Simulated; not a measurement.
# How well the gap of SiC (F-43m) can be computed, part 2 of 3

Wanted: the gap of SiC (F-43m) by functionals, hybrids and G0W0, carried to the basis limit, with what remains uncertain.

Density functionals, hybrids, G0W0, plane waves, PAW. Known limits of the many-body steps: not at the basis limit; coarse k mesh.

So far. Step 5 (PBE0): The gap stands +1.59 eV against PBE. Step 6 (DDH-PBE0): The gap stands +0.90 eV against PBE; the share of exchange is 0.144, one over an ε∞ of 7.0.

In doubt: masses and optical values from hybrid runs of this build are listed as unsure (step 12), which bears on the screening that GW takes from such a start.

### Step 7. Dielectric tensor

ε∞ sets how strongly the crystal screens. Perturbation theory gives it with local fields and without a sum over empty bands.

This step: dielectric response by perturbation theory, PBE, plane waves, PAW.

The input, input.yaml:

```yaml
crystal:
  lattice:
    - [0.0, 2.179, 2.179]
    - [2.179, 0.0, 2.179]
    - [2.179, 2.179, 0.0]
  atoms:
    - { symbol: Si, position: [0.0, 0.0, 0.0] }
    - { symbol: C, position: [0.25, 0.25, 0.25] }
kpoints:
  mp_grid: { grid: [8, 8, 8] }
hamiltonian:
  xc: pbe
scf:
  occupations: { method: fixed }
dielectric: {}
```

Run with:

```bash
$ dft run input.yaml --threads 2 --pin off --max-ram 92160MiB --backend cuda --events-out ev --progress --plain --runs-dir out --devices 1 --max-vram 13GiB  # rebuilt from the run's record
```

Numbers of over 12 decimals in the logs are rounded to 6 here.

The log of the run:

```text
GPUs: using 1 of 1 available (devices: 1).
[...]
GPU FFT provider: cuFFT
GPU libraries: cuBLAS 13.8.2, cuFFT 12.4.0, cuSOLVER 12.3.4
Crystal: 2 atoms, lattice volume = 20.692 Å³
Basis set: ecut = 420 eV, 411 PW (Γ), exchange–correlation on 48×48×48 points (8 copies of the dense FFT grid, shifted against one another)
Bands: 8, of which v1, the nominal top of the filled ones, is band 4 counted from 1 (3 counted from 0)
Symmetry: 24 space group operations
k-points: 95 of 512 (irreducible under 4 space group operations, time reversal used)
[...]
GPU buffer pool allocated for 13824 grid points (all kernels)
[...]
SCF iter   1: F=—  HF=-887.155803 eV  |F-HF|=—  |Δ(HF+E_count)|=         —  Δρ=2.15e-3  dr2=9.64e-4  ethr=1.77e-3  ⟨swp⟩=4.4  Hψ=5368  notcnv=0  defer=159
[...]
SCF iter   6: F=-887.155857 eV  HF=-887.155857 eV  |F-HF|=2.96e-11  |Δ(HF+E_count)|=   1.13e-9  Δρ=5.69e-7  dr2=5.69e-11  ethr=1.25e-12  ⟨swp⟩=4.0  Hψ=2963  notcnv=0
SCF 1 converged in 6 iterations: F = -887.155857 eV  dr2 = 5.69e-11
[...]
the response reads at least the filled bands of the reference SCF and the lowest empty band at each k-point, and that SCF's band table does not vouch for those bands. The notice of the band table in this run's record says why
[...]
DFPT response loops at Γ: preconditioner auto → none (the input reference at scf.mixing.eps_inf says where Resta's filter doesn't serve); β = 0.50; Broyden in place of MSR1
── the response to a field inside a basis, on 8×8×8 k-points: an SCF that follows is theirs, and a resumed run solves both again ──
[...]
GPU FFT provider: cuFFT
GPU libraries: cuBLAS 13.8.2, cuFFT 12.4.0, cuSOLVER 12.3.4
Bands: 5, of which v1, the nominal top of the filled ones, is band 4 counted from 1 (3 counted from 0)
k-points: 60 of 512 (irreducible under 6 space group operations, time reversal used)
[...]
GPU buffer pool allocated for 13824 grid points (all kernels)
GPU transforms: band sums: pruned to the plane-wave sphere, on 24×24×24
Eigensolver: Dense (60 Hₖ)
[...]
SCF 1 converged in 3 iterations: F = -887.158357 eV  dr2 = 2.20e-8
[...]
SCF converged after 6 iterations
Free energy (F): -887.155857 eV
[...]
Internal energy: -887.155857 eV  (E = F + TS)
E sigma→0 (E₀):  -887.155857 eV
Fermi energy:    9.480568 eV
[...]
--- Band table (eV; the first three rows and the last of 95) ---
[...]
--- Dielectric response (ions clamped): 3 representative field directions + reference, inside a basis on a mesh of 512 k-points (Σ response iterations 12) ---
  ε∞ (high-frequency dielectric tensor):
        6.961023     0.000000     0.000000
        0.000000     6.961023     0.000000
        0.000000     0.000000     6.961023
  Born effective charges Z* (e; rows j = field, columns β = displacement):
    site 0:
         2.71296    0.00000    0.00000
         0.00000    2.71296    0.00000
        -0.00000    0.00000    2.71296
    site 1:
        -2.71296   -0.00000   -0.00000
        -0.00000   -2.71296   -0.00000
         0.00000   -0.00000   -2.71296
  Z* charge neutrality: 8.859e-4 e pre-enforcement
  solved inside a basis spanned on kpoints, on 8×8×8 k-points, its susceptibility summed on 12×12×12: ε∞ is read to err by 2.0e-2, Z* by 9.7e-3 e (field_mesh: kpoints solves on kpoints); Z* is corrected for what the basis lacks
```

Run time: 14 s. Hardware: 1 × NVIDIA H100 80GB HBM3 (shared by 6 runs) with 2 threads of AMD EPYC 7R13 (Zen 3), shared host; peak memory 1 GiB; 22 s of CPU time.

Numbers from this step:

```
stated error of ε∞ : 0.02
```

One over ε∞ averages 0.14, under the quarter of exact exchange in PBE0, which by this rule of thumb may open the gap too far.

High-frequency dielectric tensor:

```
6.96 0.00 0.00
0.00 6.96 0.00
0.00 0.00 6.96
```

### Step 8. G0W0, 6×6×6 mesh, 21 empty bands, screening to 60 eV

G0W0 replaces the xc potential by the self-energy, built once from these orbitals. Only a window of levels is corrected, while the sums run over the empty bands that the input names.

This step: G0W0 on PBE, plane waves, PAW.

input.yaml, the sections that differ from step 7:

```yaml
kpoints:
  mp_grid: { grid: [6, 6, 6] }
gw:
  n_empty_bands: 21
  ecut_chi: 60
  qp_bands: [v2, c2]
  qp_kpoints: band_edges
  screening: { model: contour_deformation }
# crystal, hamiltonian, scf: as in step 7
# dielectric: removed
```

The log of the run:

```text
GPUs: using 1 of 1 available (devices: 1).
[...]
GPU FFT provider: cuFFT
GPU libraries: cuBLAS 13.8.2, cuFFT 12.4.0, cuSOLVER 12.3.4
Crystal: 2 atoms, lattice volume = 20.692 Å³
Basis set: ecut = 420 eV, 411 PW (Γ)
Bands: 8, of which v1, the nominal top of the filled ones, is band 4 counted from 1 (3 counted from 0)
Symmetry: 24 space group operations
[...]
k-points: 16 of 216 (time reversal used)
[...]
1     6     17.3075    -7.8659    -4.9019   -13.8664  0.7969    18.4193    18.4061  root
[...]
12     3      6.2987   -18.5907     3.4865   -14.7968  0.7755     5.9901     5.9912  root
    12     4      6.2987   -18.5907     3.4865   -14.7968  0.7755     5.9901     5.9912  root
    12     5     10.8405    -7.1389    -3.6625   -11.3461  0.8209    11.3869    11.3852  root
    12     6     13.8070    -7.4324    -4.0764   -12.3162  0.8235    14.6187    14.6143  root
[key lines of the parts left out:]
SCF converged after 6 iterations
Free energy (F): -887.146516 eV
Fermi energy:    9.487149 eV
```

Elapsed: 7.8 s, on 1 × NVIDIA H100 80GB HBM3 (shared by 6 runs) with 2 threads; peak memory 0.98 GiB.

This step gave:

```yaml
bands_summed: 25
rpa_eps_infinity_on_this_mesh_eigenvalues: 7.370, 7.370, 7.370
plane_waves_in_the_screening_matrix: 15
g0w0_gap_on_the_mesh: 1.823 eV
k_of_the_valence_top: 0, 0, 0
k_of_the_conduction_bottom: 0, -0.5, -0.5
starting_gap_on_the_mesh: 1.353 eV
least_direct_g0w0_gap_on_the_computed_points: 5.394 eV
```

The gap on the mesh goes from 1.35 eV to 1.82 eV, a correction of +0.47 eV. Between the two edge states, bare exchange in place of the xc potential would open the gap by 6.83 eV, and correlation takes back 6.36 eV.

### Step 9. G0W0, 6×6×6 mesh, 61 empty bands, screening to 120 eV

Another rung: the empty bands reach about as high as the screening cutoff, so the two stay in balance.

Changes to input.yaml since step 8:

```diff
@@ -15,4 +15,4 @@
 gw:
-  n_empty_bands: 21
-  ecut_chi: 60
+  n_empty_bands: 61
+  ecut_chi: 120
   qp_bands: [v2, c2]
```

The log of the run:

```text
GPUs: using 1 of 1 available (devices: 1).
[...]
GPU FFT provider: cuFFT
GPU libraries: cuBLAS 13.8.2, cuFFT 12.4.0, cuSOLVER 12.3.4
Crystal: 2 atoms, lattice volume = 20.692 Å³
Basis set: ecut = 420 eV, 411 PW (Γ)
Bands: 8, of which v1, the nominal top of the filled ones, is band 4 counted from 1 (3 counted from 0)
Symmetry: 24 space group operations
[...]
k-points: 16 of 216 (time reversal used)
[...]
1     6     17.3075    -7.8659    -5.3208   -13.8664  0.7921    17.9917    17.9872  root
[...]
12     3      6.2987   -18.5907     3.0620   -14.7968  0.7706     5.5605     5.5668  root
    12     4      6.2987   -18.5907     3.0620   -14.7968  0.7706     5.5605     5.5668  root
    12     5     10.8405    -7.1389    -3.9404   -11.3461  0.8180    11.1077    11.1073  root
    12     6     13.8070    -7.4324    -4.4274   -12.3162  0.8203    14.2647    14.2634  root
[key lines of the parts left out:]
SCF converged after 6 iterations
Free energy (F): -887.146516 eV
Fermi energy:    9.487149 eV
```

The job ended after 5.8 s (1 × NVIDIA H100 80GB HBM3 (shared by 6 runs) with 2 threads; peak memory 0.99 GiB).

This step gave:

- bands summed: 65
- RPA ε∞ on this mesh (eigenvalues): 7.148, 7.148, 7.148
- plane waves in the screening matrix: 59
- G0W0 gap on the mesh: 2.102 eV
- k of the valence top: 0, 0, 0
- k of the conduction bottom: 0, -0.5, -0.5
- starting gap on the mesh: 1.353 eV
- least direct G0W0 gap on the computed points: 5.541 eV

Against the run with 6×6×6 mesh, 21 empty bands, screening to 60 eV, the gap moves by +0.28 eV.

### Step 10. G0W0, 6×6×6 mesh, 132 empty bands, screening to 200 eV

Changes to input.yaml since step 9:

```diff
@@ -15,4 +15,4 @@
 gw:
-  n_empty_bands: 61
-  ecut_chi: 120
+  n_empty_bands: 132
+  ecut_chi: 200.0
   qp_bands: [v2, c2]
```

The log of the run:

```text
GPUs: using 1 of 1 available (devices: 1).
[...]
GPU FFT provider: cuFFT
GPU libraries: cuBLAS 13.8.2, cuFFT 12.4.0, cuSOLVER 12.3.4
Crystal: 2 atoms, lattice volume = 20.692 Å³
Basis set: ecut = 420 eV, 411 PW (Γ)
Bands: 8, of which v1, the nominal top of the filled ones, is band 4 counted from 1 (3 counted from 0)
Symmetry: 24 space group operations
[...]
k-points: 16 of 216 (time reversal used)
[...]
GPU buffer pool allocated for 13824 grid points (all kernels)
[...]
SCF iter   1: F=—  HF=-887.146339 eV  |F-HF|=—  |Δ(HF+E_count)|=         —  Δρ=1.78e-3  dr2=5.83e-4  ethr=1.77e-3  ⟨swp⟩=4.1  Hψ=901  notcnv=0  defer=24
[...]
SCF iter   6: F=-887.146516 eV  HF=-887.146516 eV  |F-HF|=1.10e-11  |Δ(HF+E_count)|=   2.32e-9  Δρ=2.88e-7  dr2=1.11e-11  ethr=1.12e-11  ⟨swp⟩=3.4  Hψ=657  notcnv=0
SCF 1 converged in 6 iterations: F = -887.146516 eV  dr2 = 1.11e-11
[...]
G₀W₀ screening: q 1/16
[... further progress lines ...]
[...]
SCF converged after 6 iterations
Free energy (F): -887.146516 eV
[...]
Internal energy: -887.146516 eV  (E = F + TS)
E sigma→0 (E₀):  -887.146516 eV
Fermi energy:    9.487149 eV
[...]
--- Band table (eV; the first three rows and the last of 16) ---
[...]
0     3      9.4871   -18.3487     1.8852   -15.7263  0.7886     8.7462     8.7500  root
     0     4      9.4871   -18.3487     1.8852   -15.7263  0.7886     8.7462     8.7500  root
     0     5     15.6996    -9.6213    -5.4160   -15.4181  0.7810    16.0820    16.0805  root
     0     6     16.7903    -8.0579    -5.2769   -13.8556  0.7970    17.3137    17.3111  root
     1     3      9.1573   -18.3775     1.9686   -15.6509  0.7876     8.3951     8.3993  root
     1     4      9.1573   -18.3775     1.9686   -15.6509  0.7876     8.3951     8.3993  root
     1     5     15.8186    -8.8265    -5.2361   -14.4819  0.7926    16.2394    16.2379  root
     1     6     17.3075    -7.8659    -5.4659   -13.8664  0.7912    17.8449    17.8422  root
     2     3      8.6428   -18.5322     2.1378   -15.6011  0.7852     7.8445     7.8494  root
     2     4      8.6428   -18.5322     2.1378   -15.6011  0.7852     7.8445     7.8494  root
     2     5     15.1636    -8.9848    -5.0385   -14.4364  0.7996    15.5781    15.5767  root
     2     6     17.1254    -7.0335    -5.3938   -12.9168  0.7948    17.6171    17.6149  root
     3     3      8.4336   -18.6249     2.2137   -15.6036  0.7841     7.6207     7.6261  root
     3     4      8.4336   -18.6249     2.2137   -15.6036  0.7841     7.6207     7.6261  root
     3     5     14.9118    -9.1308    -4.9790   -14.5203  0.8011    15.3236    15.3223  root
     3     6     16.7094    -6.7747    -5.2639   -12.5005  0.7992    17.1732    17.1713  root
     4     3      8.3789   -18.2682     2.1811   -15.2774  0.7847     7.5637     7.5692  root
     4     4      8.3789   -18.2682     2.1811   -15.2774  0.7847     7.5637     7.5692  root
     4     5     15.0246    -7.8035    -4.9336   -13.1156  0.8043    15.4044    15.4032  root
     4     6     16.8168    -8.6043    -5.5327   -14.6377  0.7819    17.3196    17.3175  root
     6     3      6.7120   -18.5374     2.6792   -14.9738  0.7728     5.8184     5.8275  root
     6     4      7.7347   -18.4937     2.3978   -15.2471  0.7807     6.8793     6.8859  root
     6     5     14.3203    -7.1443    -4.8258   -12.3128  0.8072    14.6639    14.6630  root
     6     6     17.3045    -8.2052    -5.4892   -14.1747  0.7866    17.7869    17.7847  root
[...]
9     3      6.8777   -18.4770     2.6773   -14.9027  0.7746     5.9719     5.9808  root
     9     4      6.8777   -18.4770     2.6773   -14.9027  0.7746     5.9719     5.9808  root
     9     5     12.1207    -7.1425    -4.3563   -11.7204  0.8149    12.3425    12.3421  root
     9     6     14.6964    -7.2058    -4.7303   -12.3079  0.8156    15.0692    15.0682  root
    12     3      6.2987   -18.5907     2.8720   -14.7968  0.7692     5.3662     5.3768  root
    12     4      6.2987   -18.5907     2.8720   -14.7968  0.7692     5.3662     5.3768  root
    12     5     10.8405    -7.1389    -4.0541   -11.3461  0.8175    10.9937    10.9936  root
    12     6     13.8070    -7.4324    -4.5487   -12.3162  0.8198    14.1428    14.1421  root
```

Wall time 6.5 s (1 × NVIDIA H100 80GB HBM3 (shared by 6 runs) with 2 threads); peak memory 1 GiB; 8.3 s of CPU time.

Numbers from this step:

| Quantity | Value |
| --- | --- |
| bands summed | 136 |
| RPA ε∞ on this mesh (eigenvalues) | 7.140, 7.140, 7.140 |
| plane waves in the screening matrix | 137 |
| q-points in the mesh | 216 |
| G0W0 gap on the mesh | 2.244 eV |
| k of the valence top | 0, 0, 0 |
| k of the conduction bottom | 0, -0.5, -0.5 |
| starting gap on the mesh | 1.353 eV |
| Z at the valence top | 0.7886 |
| Z at the conduction bottom | 0.8175 |
| least direct G0W0 gap on the computed points | 5.617 eV |

Against the run with 6×6×6 mesh, 61 empty bands, screening to 120 eV, the gap moves by +0.14 eV.

Limits: finite bands, cutoff and mesh. v1 is the top filled band, c1 the lowest empty one. Levels before and after the correction, in eV, zero at the valence-band top of each column:

|  | conduction bottom | valence top |
| --- | --- | --- |
| Kohn-Sham | 1.35 | 0.00 |
| G0W0 | 2.24 | 0.00 |

|  | level | occupation | energy (eV) |
| --- | --- | --- | --- |
| Kohn-Sham | Γ v2-v1 | 2 | 0.000 |
| Kohn-Sham | Γ c1 | 0 | 6.212 |
| Kohn-Sham | Γ c2 | 0 | 7.303 |
| Kohn-Sham | (0 -0.5 -0.5) v2-v1 | 2 | -3.188 |
| Kohn-Sham | (0 -0.5 -0.5) c1 | 0 | 1.353 |
| Kohn-Sham | (0 -0.5 -0.5) c2 | 0 | 4.320 |
| G0W0 | Γ v2-v1 | 2 | 0.000 |
| G0W0 | Γ c1 | 0 | 7.330 |
| G0W0 | Γ c2 | 0 | 8.561 |
| G0W0 | (0 -0.5 -0.5) v2-v1 | 2 | -3.373 |
| G0W0 | (0 -0.5 -0.5) c1 | 0 | 2.244 |
| G0W0 | (0 -0.5 -0.5) c2 | 0 | 5.392 |

How the two edges are built up, in eV (the quasiparticle level is the starting level plus Σx plus Σc less Vxc):

| run | edge | start | Σx | Σc | Vxc | Z | QP |
| --- | --- | --- | --- | --- | --- | --- | --- |
| 25 bands | valence top | 9.49 | -18.35 | 2.70 | -15.73 | 0.80 | 9.56 |
| 25 bands | conduction bottom | 10.84 | -7.14 | -3.66 | -11.35 | 0.82 | 11.39 |
| 65 bands | valence top | 9.49 | -18.35 | 2.14 | -15.73 | 0.79 | 9.01 |
| 65 bands | conduction bottom | 10.84 | -7.14 | -3.94 | -11.35 | 0.82 | 11.11 |
| 136 bands | valence top | 9.49 | -18.35 | 1.89 | -15.73 | 0.79 | 8.75 |
| 136 bands | conduction bottom | 10.84 | -7.14 | -4.05 | -11.35 | 0.82 | 10.99 |

### Step 11. G0W0@PBE, 4×4×4 mesh, 61 empty bands, screening to 120 eV

A second mesh at equal bands and cutoff isolates the sampling error. Bands and cutoff differ from the step before, so it is read against an earlier run that matches them.

input.yaml, the sections that differ from step 10:

```yaml
kpoints:
  mp_grid: { grid: [4, 4, 4] }
gw:
  n_empty_bands: 61
  ecut_chi: 120
  qp_bands: [v2, c2]
  qp_kpoints: band_edges
  screening: { model: contour_deformation }
# crystal, hamiltonian, scf: as in step 10
```

The log of the run:

```text
GPUs: using 1 of 1 available (devices: 1).
[...]
GPU FFT provider: cuFFT
GPU libraries: cuBLAS 13.8.2, cuFFT 12.4.0, cuSOLVER 12.3.4
Crystal: 2 atoms, lattice volume = 20.692 Å³
Basis set: ecut = 420 eV, 411 PW (Γ)
Bands: 8, of which v1, the nominal top of the filled ones, is band 4 counted from 1 (3 counted from 0)
Symmetry: 24 space group operations
[...]
k-points: 8 of 64 (time reversal used)
[...]
1     6     17.3990    -7.3770    -5.4398   -13.4445  0.7915    18.0307    18.0268  root
[...]
6     3      6.3336   -18.7484     3.2305   -14.7911  0.7716     5.6007     5.6068  root
     6     4      6.3336   -18.7484     3.2305   -14.7911  0.7716     5.6007     5.6068  root
     6     5     10.8502    -6.9306    -4.1584   -11.3253  0.8162    11.0867    11.0863  root
     6     6     13.8192    -7.2836    -4.5917   -12.2968  0.8188    14.2418    14.2407  root
[key lines of the parts left out:]
SCF converged after 6 iterations
Free energy (F): -887.031268 eV
Fermi energy:    9.537810 eV
```

The job ended after 3.9 s (1 × NVIDIA H100 80GB HBM3 (shared by 6 runs) with 2 threads; peak memory 0.98 GiB).

This step gave:

```
bands summed                                 : 65
RPA ε∞ on this mesh (eigenvalues)            : 8.899, 8.899, 8.899
plane waves in the screening matrix          : 59
G0W0 gap on the mesh                         : 2.020 eV
k of the valence top                         : 0, 0, 0
k of the conduction bottom                   : 0, -0.5, -0.5
starting gap on the mesh                     : 1.312 eV
least direct G0W0 gap on the computed points : 5.480 eV
```

Against the run with 6×6×6 mesh, 61 empty bands, screening to 120 eV, the gap moves by −0.08 eV, while the start moved by −0.04 eV.

### Step 12. G0W0@HSE06, 6×6×6 mesh, 61 empty bands, screening to 120 eV

One-shot GW remembers its start. Another functional's orbitals and levels show by how much.

This step: G0W0 on HSE06, plane waves, PAW.

Changes to input.yaml since step 11:

```diff
@@ -9,5 +9,5 @@
 kpoints:
-  mp_grid: { grid: [4, 4, 4] }
+  mp_grid: { grid: [6, 6, 6] }
 hamiltonian:
-  xc: pbe
+  xc: hse06
 scf:
```

The log of the run:

```text
GPUs: using 1 of 1 available (devices: 1).
[...]
GPU FFT provider: cuFFT
GPU libraries: cuBLAS 13.8.2, cuFFT 12.4.0, cuSOLVER 12.3.4
Crystal: 2 atoms, lattice volume = 20.692 Å³
Basis set: ecut = 420 eV, 411 PW (Γ)
Bands: 8, of which v1, the nominal top of the filled ones, is band 4 counted from 1 (3 counted from 0)
Symmetry: 24 space group operations
[...]
k-points: 16 of 216 (time reversal used)
[...]
1     5     16.4668    -8.5756    -4.7938   -13.6093  0.8162    16.7071    16.7067  root
     1     6     18.0370    -7.7364    -5.0031   -13.0134  0.8142    18.3115    18.3110  root
[...]
12     3      5.3828   -18.6180     2.8008   -15.6769  0.7962     5.2424     5.2426  root
    12     4      5.3828   -18.6180     2.8008   -15.6769  0.7962     5.2424     5.2426  root
    12     5     11.1034    -6.9339    -3.8548   -10.9551  0.8374    11.2700    11.2699  root
    12     6     14.2448    -7.2897    -4.2412   -11.7610  0.8390    14.4752    14.4749  root
[key lines of the parts left out:]
Free energy (F): -887.782855 eV
Fermi energy:    8.875541 eV
```

Run time: 18 s. Hardware: 1 × NVIDIA H100 80GB HBM3 (shared by 6 runs) with 2 threads; peak memory 1.1 GiB; 22 s of CPU time.

Numbers from this step:

| Item | Value |
| --- | --- |
| bands summed | 65 |
| RPA ε∞ on this mesh (eigenvalues) | 5.828, 5.828, 5.828 |
| plane waves in the screening matrix | 59 |
| G0W0 gap on the mesh | 2.484 eV |
| k of the valence top | 0, 0, 0 |
| k of the conduction bottom | 0, -0.5, -0.5 |
| starting gap on the mesh | 2.228 eV |
| least direct G0W0 gap on the computed points | 6.027 eV |

Against the run with 6×6×6 mesh, 61 empty bands, screening to 120 eV on PBE, the gap moves by +0.38 eV, while the start moved by +0.87 eV.

(Continued in part 3 of 3.)

[Paths, hosts, dates, memory and timing lines, banners, echoed tables and standing remarks are left out of the program output.]

[Logs are printed without paths, hosts, clocks, repeated set-up lines and the standing remarks that a program may print on its own settings, such as how far it seeks lower states.]

[Runs of the session that timed out or met a known fault of the program may be left out.]

[Cells called generated may have been cut or substituted from an entry of the Crystallography Open Database or the Materials Project.]

[Hosts, paths, dates, database ids (printed as entryN), source tags and the programs' standing remarks are cut or masked in the printed files.]
